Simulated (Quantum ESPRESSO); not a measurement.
# Band extrema and thermoelectric coefficients of CaS (Oldhamite)

Aim: where do the bands of CaS (Oldhamite) have their extrema, how heavy are electrons and holes, and what Seebeck coefficient follows?

Main program and level: Quantum ESPRESSO 7.5; DFT PBE, scalar-relativistic, plane waves, GBRV ultrasoft pseudopotentials.

The database entry behind the starting cell differs from later determinations by our own check (0.1 to 0.3 % short, probably kX units), so it need not match the best structure at ambient conditions.

## 1. The structure

Symmetry: Fm-3m, No. 225, cubic system. The conventional cell has a = 5.686 Å, b = 5.686 Å, c = 5.686 Å, α = 90.00°, β = 90.00°, γ = 90.00°. Nearest to Ca lie 6 S at 2.84 Å. Nearest to S lie 6 Ca at 2.84 Å. Farther neighbours and most contacts between anions are not listed.

Structure file:

```cif
data_structure
_symmetry_space_group_name_H-M 'Fm-3m'
_symmetry_Int_Tables_number 225
_cell_length_a 5.6860
_cell_length_b 5.6860
_cell_length_c 5.6860
_cell_angle_alpha 90.000
_cell_angle_beta 90.000
_cell_angle_gamma 90.000
_cell_volume 183.83
loop_
_atom_site_label
_atom_site_type_symbol
_atom_site_symmetry_multiplicity
_atom_site_Wyckoff_symbol
_atom_site_fract_x
_atom_site_fract_y
_atom_site_fract_z
_atom_site_occupancy
Ca1 Ca 4 a 0.00000 0.00000 0.00000 1
S1 S 4 b 0.50000 0.00000 0.00000 1
```

## 2. A first look on a coarse mesh

A coarse mesh with broad smearing shows cheaply whether there is a gap and how far the cell is from rest. The later settings follow from it.

File probe.in:

```
&CONTROL
  calculation = 'scf'
  prefix      = 'x'
  outdir      = './tmp'
  pseudo_dir  = './pseudo'
  tprnfor     = .true.
  tstress     = .true.
  verbosity   = 'high'
/
&SYSTEM
  ibrav       = 0
  nat         = 2
  ntyp        = 2
  ecutwfc     = 40.0
  ecutrho     = 240.0
  occupations = 'smearing'
  smearing    = 'gaussian'
  degauss     = 0.01
/
&ELECTRONS
  conv_thr         = 1.0d-07
  mixing_beta      = 0.7
  electron_maxstep = 100
/
ATOMIC_SPECIES
 Ca     40.0780  Ca.upf
 S      32.0600  S.upf
CELL_PARAMETERS angstrom
     0.000000000    2.843000000    2.843000000
     2.843000000    0.000000000    2.843000000
     2.843000000    2.843000000    0.000000000
ATOMIC_POSITIONS crystal
 Ca     0.000000000   0.000000000   0.000000000
 S      0.500000000   0.500000000   0.500000000
K_POINTS automatic
 6 6 6 0 0 0
```

Started as:

```bash
> OMP_NUM_THREADS=1 mpirun -n 4 pw.x -nk 4 -in probe.in > probe.out
```

Output:

```text
Program PWSCF v.7.5

     This program is part of the open-source Quantum ESPRESSO suite
     for quantum simulation of materials; please cite
         "P. Giannozzi et al., J. Phys.:Condens. Matter 21 395502 (2009);
         "P. Giannozzi et al., J. Phys.:Condens. Matter 29 465901 (2017);
         "P. Giannozzi et al., J. Chem. Phys. 152 154105 (2020);
     in publications or presentations arising from this work. More details at

     Message from routine setup:
     using ibrav=0 with symmetry is DISCOURAGED, use correct ibrav instead

     G-vector sticks info
     --------------------
     sticks:   dense  smooth     PW     G-vecs:    dense   smooth      PW
     Sum         955     649    199                19579    10657    1837

     Using Slab Decomposition

     bravais-lattice index     =            0
     lattice parameter (alat)  =       7.5979  a.u.
     unit-cell volume          =     310.1396 (a.u.)^3
     number of atoms/cell      =            2
     number of atomic types    =            2
     number of electrons       =        16.00
     number of Kohn-Sham states=           12
     kinetic-energy cutoff     =      40.0000  Ry
     charge density cutoff     =     240.0000  Ry
     scf convergence threshold =      1.0E-07
     mixing beta               =       0.7000
     number of iterations used =            8  plain     mixing
     Exchange-correlation=  SLA  PW   PBX  PBC
                           (   1   4   3   4   0   0   0)

     celldm(1)=   7.597850  celldm(2)=   0.000000  celldm(3)=   0.000000
     celldm(4)=   0.000000  celldm(5)=   0.000000  celldm(6)=   0.000000

     crystal axes: (cart. coord. in units of alat)
               a(1) = (   0.000000   0.707107   0.707107 )
               a(2) = (   0.707107   0.000000   0.707107 )
               a(3) = (   0.707107   0.707107   0.000000 )

     reciprocal axes: (cart. coord. in units 2 pi/alat)
               b(1) = ( -0.707107  0.707107  0.707107 )
               b(2) = (  0.707107 -0.707107  0.707107 )
               b(3) = (  0.707107  0.707107 -0.707107 )

     PseudoPot. # 1 for Ca read from file:
     ./pseudo/Ca.upf
     Pseudo is Ultrasoft + core correction, Zval = 10.0
     Using radial grid of  845 points,  6 beta functions with:
                l(1) =   0
                l(2) =   0
                l(3) =   1
                l(4) =   1
                l(5) =   2
                l(6) =   2
     Q(r) pseudized with  8 coefficients,  rinner =    1.500   1.500   1.500
                                                       1.500   1.500

     PseudoPot. # 2 for S  read from file:
     ./pseudo/S.upf
     Pseudo is Ultrasoft + core correction, Zval =  6.0
     Using radial grid of  907 points,  6 beta functions with:
                l(1) =   0
                l(2) =   0
                l(3) =   1
                l(4) =   1
                l(5) =   2
                l(6) =   2
     Q(r) pseudized with  8 coefficients,  rinner =    1.300   1.300   1.300
                                                       1.300   1.300

     atomic species   valence    mass     pseudopotential
     Ca               10.00    40.07800     Ca( 1.00)
     S                 6.00    32.06000     S ( 1.00)

     48 Sym. Ops., with inversion, found

                                    s                        frac. trans.

      isym =  1     identity

 cryst.   s( 1) = (     1          0          0      )
                  (     0          1          0      )
                  (     0          0          1      )

 cart.    s( 1) = (  1.0000000 -0.0000000  0.0000000 )
                  ( -0.0000000  1.0000000  0.0000000 )
                  ( -0.0000000  0.0000000  1.0000000 )

      isym =  2     180 deg rotation - cart. axis [0,0,1]

 cryst.   s( 2) = (     0          1         -1      )
                  (     1          0         -1      )
                  (     0          0         -1      )

 cart.    s( 2) = ( -1.0000000  0.0000000  0.0000000 )
                  (  0.0000000 -1.0000000  0.0000000 )
                  (  0.0000000 -0.0000000  1.0000000 )

      isym =  3     180 deg rotation - cart. axis [0,1,0]

 cryst.   s( 3) = (     0         -1          1      )
                  (     0         -1          0      )
                  (     1         -1          0      )

 cart.    s( 3) = ( -1.0000000 -0.0000000 -0.0000000 )
                  (  0.0000000  1.0000000 -0.0000000 )
                  (  0.0000000  0.0000000 -1.0000000 )

      isym =  4     180 deg rotation - cart. axis [1,0,0]

 cryst.   s( 4) = (    -1          0          0      )
                  (    -1          0          1      )
                  (    -1          1          0      )

 cart.    s( 4) = (  1.0000000  0.0000000 -0.0000000 )
                  ( -0.0000000 -1.0000000 -0.0000000 )
                  ( -0.0000000 -0.0000000 -1.0000000 )

      isym =  5     180 deg rotation - cart. axis [1,1,0]

 cryst.   s( 5) = (    -1          0          1      )
[...]
cart.    s( 5) = ( -0.0000000  1.0000000 -0.0000000 )
[...]
isym =  6     180 deg rotation - cart. axis [1,-1,0]

 cryst.   s( 6) = (     0         -1          0      )
[...]
cart.    s( 6) = (  0.0000000 -1.0000000 -0.0000000 )
[...]
isym =  7      90 deg rotation - cart. axis [0,0,-1]

 cryst.   s( 7) = (     0          1          0      )
[...]
cart.    s( 7) = (  0.0000000  1.0000000  0.0000000 )
[...]
isym =  8      90 deg rotation - cart. axis [0,0,1]

 cryst.   s( 8) = (     1          0         -1      )
[...]
cart.    s( 8) = ( -0.0000000 -1.0000000  0.0000000 )
[...]
isym =  9     180 deg rotation - cart. axis [1,0,1]

 cryst.   s( 9) = (    -1          1          0      )
[...]
cart.    s( 9) = (  0.0000000  0.0000000  1.0000000 )
[...]
isym = 10     180 deg rotation - cart. axis [-1,0,1]

 cryst.   s(10) = (     0          0         -1      )
[...]
cart.    s(10) = ( -0.0000000  0.0000000 -1.0000000 )
[...]
isym = 11      90 deg rotation - cart. axis [0,1,0]

 cryst.   s(11) = (     0          0          1      )
[...]
cart.    s(11) = ( -0.0000000 -0.0000000  1.0000000 )
[...]
isym = 12      90 deg rotation - cart. axis [0,-1,0]

 cryst.   s(12) = (     1         -1          0      )
[...]
11.3024  12.1568  12.2889  12.2889

     occupation numbers
     1.0000   1.0000   1.0000   1.0000   1.0000   1.0000   1.0000   1.0000
     0.0000   0.0000   0.0000   0.0000

          k = 0.2357 0.0000-0.0000 (  1319 PWs)   bands (ev):

   -33.1216 -14.1406 -14.1131 -14.1131  -5.0297   4.7621   5.7622   5.7622
     9.6571  10.8673  11.1764  11.1790

     occupation numbers
     1.0000   1.0000   1.0000   1.0000   1.0000   1.0000   1.0000   1.0000
     0.0000   0.0000   0.0000   0.0000

          k = 0.3536 0.1179-0.1179 (  1330 PWs)   bands (ev):

   -33.1168 -14.1997 -14.1226 -14.1215  -4.7482   3.9115   5.1741   5.3665
     9.7429  11.6436  11.6547  12.1912

     occupation numbers
     1.0000   1.0000   1.0000   1.0000   1.0000   1.0000   1.0000   1.0000
     0.0000   0.0000   0.0000   0.0000

          k =-0.2357-0.4714 0.4714 (  1324 PWs)   bands (ev):

   -33.1130 -14.2473 -14.1351 -14.1231  -4.4890   3.3163   4.7047   4.9996
    10.6272  12.1910  12.4145  12.6983

     occupation numbers
     1.0000   1.0000   1.0000   1.0000   1.0000   1.0000   1.0000   1.0000
     0.0000   0.0000   0.0000   0.0000

          k =-0.1179-0.3536 0.3536 (  1323 PWs)   bands (ev):

   -33.1139 -14.2364 -14.1414 -14.1142  -4.5333   3.4228   4.8035   4.9645
    11.0557  11.7082  12.0761  12.3967

     occupation numbers
     1.0000   1.0000   1.0000   1.0000   1.0000   1.0000   1.0000   1.0000
     0.0000   0.0000   0.0000   0.0000

          k = 0.0000-0.2357 0.2357 (  1341 PWs)   bands (ev):

[...]
occupation numbers
[...]
k = 0.4714 0.0000-0.0000 (  1331 PWs)   bands (ev):

[...]
occupation numbers
[...]
k =-0.1179-0.5893 0.5893 (  1325 PWs)   bands (ev):

[...]
occupation numbers
[...]
k =-0.0000-0.4714 0.4714 (  1316 PWs)   bands (ev):

[...]
occupation numbers
[...]
k =-0.7071 0.0000 0.0000 (  1298 PWs)   bands (ev):

   -33.1103 -14.2250 -14.1501 -14.1501  -4.6282   3.7940   5.2694   5.2694
     8.4325  11.6847  12.1228  12.8729

     occupation numbers
     1.0000   1.0000   1.0000   1.0000   1.0000   1.0000   1.0000   1.0000
     0.0000   0.0000   0.0000   0.0000

          k =-0.2357-0.4714 0.7071 (  1329 PWs)   bands (ev):

   -33.1130 -14.2156 -14.1549 -14.1284  -4.5793   3.6996   4.8401   4.9680
    10.0267  11.7845  12.2854  12.4498

     occupation numbers
     1.0000   1.0000   1.0000   1.0000   1.0000   1.0000   1.0000   1.0000
     0.0000   0.0000   0.0000   0.0000

          k =-0.1179-0.3536 0.5893 (  1324 PWs)   bands (ev):

   -33.1111 -14.2190 -14.1693 -14.1380  -4.4935   3.7485   4.4291   4.8339
    10.9815  11.1057  12.5751  12.7106

     occupation numbers
     1.0000   1.0000   1.0000   1.0000   1.0000   1.0000   1.0000   1.0000
     0.0000   0.0000   0.0000   0.0000

          k =-0.7071 0.2357 0.0000 (  1312 PWs)   bands (ev):

   -33.1102 -14.2062 -14.1688 -14.1578  -4.5412   4.0126   4.6697   4.6930
     9.7514  11.9904  11.9956  12.6226

     occupation numbers
     1.0000   1.0000   1.0000   1.0000   1.0000   1.0000   1.0000   1.0000
     0.0000   0.0000   0.0000   0.0000

     the Fermi energy is     7.3823 ev

!    total energy              =     -99.34184968 Ry
     estimated scf accuracy    <          1.9E-09 Ry
     smearing contrib. (-TS)   =      -0.00000000 Ry
     internal energy E=F+TS    =     -99.34184968 Ry

     The total energy is F=E-TS. E is the sum of the following terms:
     one-electron contribution =     -27.57869326 Ry
     hartree contribution      =      18.91415374 Ry
     xc contribution           =     -20.47624922 Ry
     ewald contribution        =     -70.20106094 Ry

     convergence has been achieved in   8 iterations

     Forces acting on atoms (cartesian axes, Ry/au):

     atom    1 type  1   force =    -0.00000000   -0.00000000    0.00000000
     atom    2 type  2   force =    -0.00000000    0.00000000   -0.00000000
     The non-local contrib.  to forces
     atom    1 type  1   force =    -0.00000000   -0.00000000    0.00000000
     atom    2 type  2   force =     0.00000000   -0.00000000   -0.00000000
     The ionic contribution  to forces
     atom    1 type  1   force =    -0.00000000   -0.00000000   -0.00000000
     atom    2 type  2   force =    -0.00000000    0.00000000   -0.00000000
     The local contribution  to forces
     atom    1 type  1   force =     0.00000000    0.00000000    0.00000000
     atom    2 type  2   force =     0.00000000    0.00000000    0.00000000
     The core correction contribution to forces
     atom    1 type  1   force =    -0.00000000   -0.00000000    0.00000000
     atom    2 type  2   force =    -0.00000000    0.00000000    0.00000000
     The Hubbard contrib.    to forces
     atom    1 type  1   force =     0.00000000    0.00000000    0.00000000
     atom    2 type  2   force =     0.00000000    0.00000000    0.00000000
     The SCF correction term to forces
     atom    1 type  1   force =    -0.00000000    0.00000000    0.00000000
     atom    2 type  2   force =    -0.00000000    0.00000000    0.00000000

     Total force =     0.000000     Total SCF correction =     0.000000

     Computing stress (Cartesian axis) and pressure

          total   stress  (Ry/bohr**3)                   (kbar)     P=        7.48
   0.00005087   0.00000000  -0.00000000            7.48        0.00       -0.00
   0.00000000   0.00005087  -0.00000000            0.00        7.48       -0.00
  -0.00000000  -0.00000000   0.00005087           -0.00       -0.00        7.48

     kinetic stress (kbar)   9023.03      0.00     -0.00
                                0.00   9023.03      0.00
                               -0.00      0.00   9023.03

     local   stress (kbar)  -2521.14     -0.00      0.00
                               -0.00  -2521.14      0.00
                                0.00      0.00  -2521.14

     nonloc. stress (kbar)   4189.37     -0.00      0.00
                                0.00   4189.37      0.00
                                0.00      0.00   4189.37

     hartree stress (kbar)   2990.45      0.00      0.00
                                0.00   2990.45      0.00
                                0.00      0.00   2990.45

     exc-cor stress (kbar)     79.42     -0.00      0.00
                               -0.00     79.42      0.00
                                0.00      0.00     79.42

     corecor stress (kbar)  -2654.41     -0.00     -0.00
                               -0.00  -2654.41     -0.00
                               -0.00     -0.00  -2654.41

     ewald   stress (kbar) -11099.23     -0.00      0.00
                               -0.00 -11099.23      0.00
                                0.00      0.00 -11099.23

     hubbard stress (kbar)      0.00      0.00      0.00
                                0.00      0.00      0.00
                                0.00      0.00      0.00

     DFT-D   stress (kbar)      0.00      0.00      0.00
[...]
XDM     stress (kbar)      0.00      0.00      0.00
[...]
dft-nl  stress (kbar)      0.00      0.00      0.00
                                0.00      0.00      0.00
                                0.00      0.00      0.00

     TS-vdW  stress (kbar)      0.00      0.00      0.00
                                0.00      0.00      0.00
                                0.00      0.00      0.00

     MDB     stress (kbar)      0.00      0.00      0.00
                                0.00      0.00      0.00
                                0.00      0.00      0.00

     3D-RISM stress (kbar)      0.00      0.00      0.00
                                0.00      0.00      0.00
                                0.00      0.00      0.00

     Writing all to output data dir ./tmp/x.save/ :
     XML data file, charge density, pseudopotentials, collected wavefunctions

   JOB DONE.
```

Elapsed: 3 s, on 4 MPI ranks of Intel Xeon Platinum 8488C (Sapphire Rapids), shared host; peak memory 0.08 GiB; 11 s of CPU time.

Numbers from this step:

| Quantity | Value |
| --- | --- |
| free energy | -1351.6147 eV |
| energy per atom | -675.8074 eV |
| volume per atom | 22.98 Å³ |
| pressure | 0.7480 GPa |
| gap on the ground-state mesh | 2.354 eV |

The cell starts near rest (0.7 GPa), and the mesh shows a gap of 2.35 eV.

[end of part 1 of 4]

[Launcher and loader lines and one remark on files are left out of these logs.]

[Logs are printed without paths, hosts, clocks, repeated set-up lines and the standing remarks that a program may print on its own settings, such as how far it seeks lower states.]

[Hosts, paths, dates, database ids (printed as entryN), source tags and the programs' standing remarks are cut or masked in the printed files.]
